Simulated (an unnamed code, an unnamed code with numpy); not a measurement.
# BN: pressure against V/V0, fitted and tested on a withheld row

System: BN, 1 B and 1 N in the cell, space group Fmm2. Cell as run: a = 4.097, b = 2.499, c = 3.697 Å, angles 80.3, 37.0, 62.8°, 2 atoms. From the study “BN: band edges against volume”.

Method: DFT r2SCAN, scalar-relativistic, plane waves, PAW; PAW set soft_1 (unnamed code). Settings shared by all rows: cutoff 600 eV, 8×8×8 k-mesh. A parabola through the 5 volumes nearest rest with the conduction minimum at T gives dE_g/dlnV = 4.73 eV at V/V0 = 1, and the pressures give a bulk modulus of 20 GPa there, so the gap moves by -243 meV/GPa. Semilocal functionals usually give gaps that are too small, and light masses that are too light along with them.

The table, with one value held back:

```csv
V/V0,pressure (GPa)
0.88,?
0.91,3.17
0.94,1.74
0.96,1.01
0.98,0.44
1,-0.01
1.02,-0.34
1.04,-0.57
1.06,-0.74
```

Choose a law, fit it, and give the withheld pressure (V/V0 = 0.88).

**Law.** The bulk modulus is B = −dP/d ln V, and it changes with volume, so the pressure is fitted as a parabola in u = ln(V/0.98). In symbols, P = c0 + c1 u + c2 u², with pressure in GPa.

**Fit.** Least squares on 8 rows gives c0 = 0.44043, c1 = -25.885 and c2 = 143.337.

```csv
V/V0,u,computed,fit,computed − fit
0.91,-0.074108,3.17,3.146,0.024
0.94,-0.041673,1.74,1.768,-0.028
0.96,-0.020619,1.01,1.035,-0.025
0.98,0,0.44,0.440,0.000
1,0.020203,-0.01,-0.024,0.014
1.02,0.040005,-0.34,-0.366,0.026
1.04,0.059423,-0.57,-0.592,0.022
1.06,0.078472,-0.74,-0.708,-0.032
```

At V = 0.98, where u = 0, the slope gives B = −dP/d ln V = 25.9 GPa. The fit crosses zero pressure at u = 0.019, V = 0.9988.

**Prediction.** At V/V0 = 0.88, u = -0.10763, so the law predicts 4.887 GPa. The computed value is 5.17 GPa, 0.283 above the prediction (5.8 % of it). The row lies beyond the fitted rows, so this is an extrapolation. The miss is 12 times the rms residual of the fit, 0.023.

So the prediction fails: the law follows the fitted rows but not this one.

Wall times in the study that this comes from, which may hold more runs than are used here (unnamed code, r2SCAN, BN, 2 atoms, k-mesh 8×8×8, cutoff 600 eV), all on 4 threads of Arm Neoverse V1, shared host:

| run | dense mesh | runs | wall time |
| --- | --- | --- | --- |
| SCF | – | 1 | 2.4 s |
| cell relaxation | – | 11 | 4.7 to 15 s each |
| SCF, dense-mesh levels and bands, from a saved state | 8×8×8 | 9 | 2.8 to 3.4 s each |
| SCF and states at listed k-points, from a saved state | – | 24 | 1.8 to 4 s each |

Each time is that of one step. Some steps read the files of earlier runs, which need not all be listed here.

[Launcher and loader lines and one remark on files are left out of these logs.]

[Logs are printed without paths, hosts, clocks, repeated set-up lines and the standing remarks that a program may print on its own settings, such as how far it seeks lower states.]

[Hosts, paths, dates, database ids (printed as entryN), source tags and the programs' standing remarks are cut or masked in the printed files.]
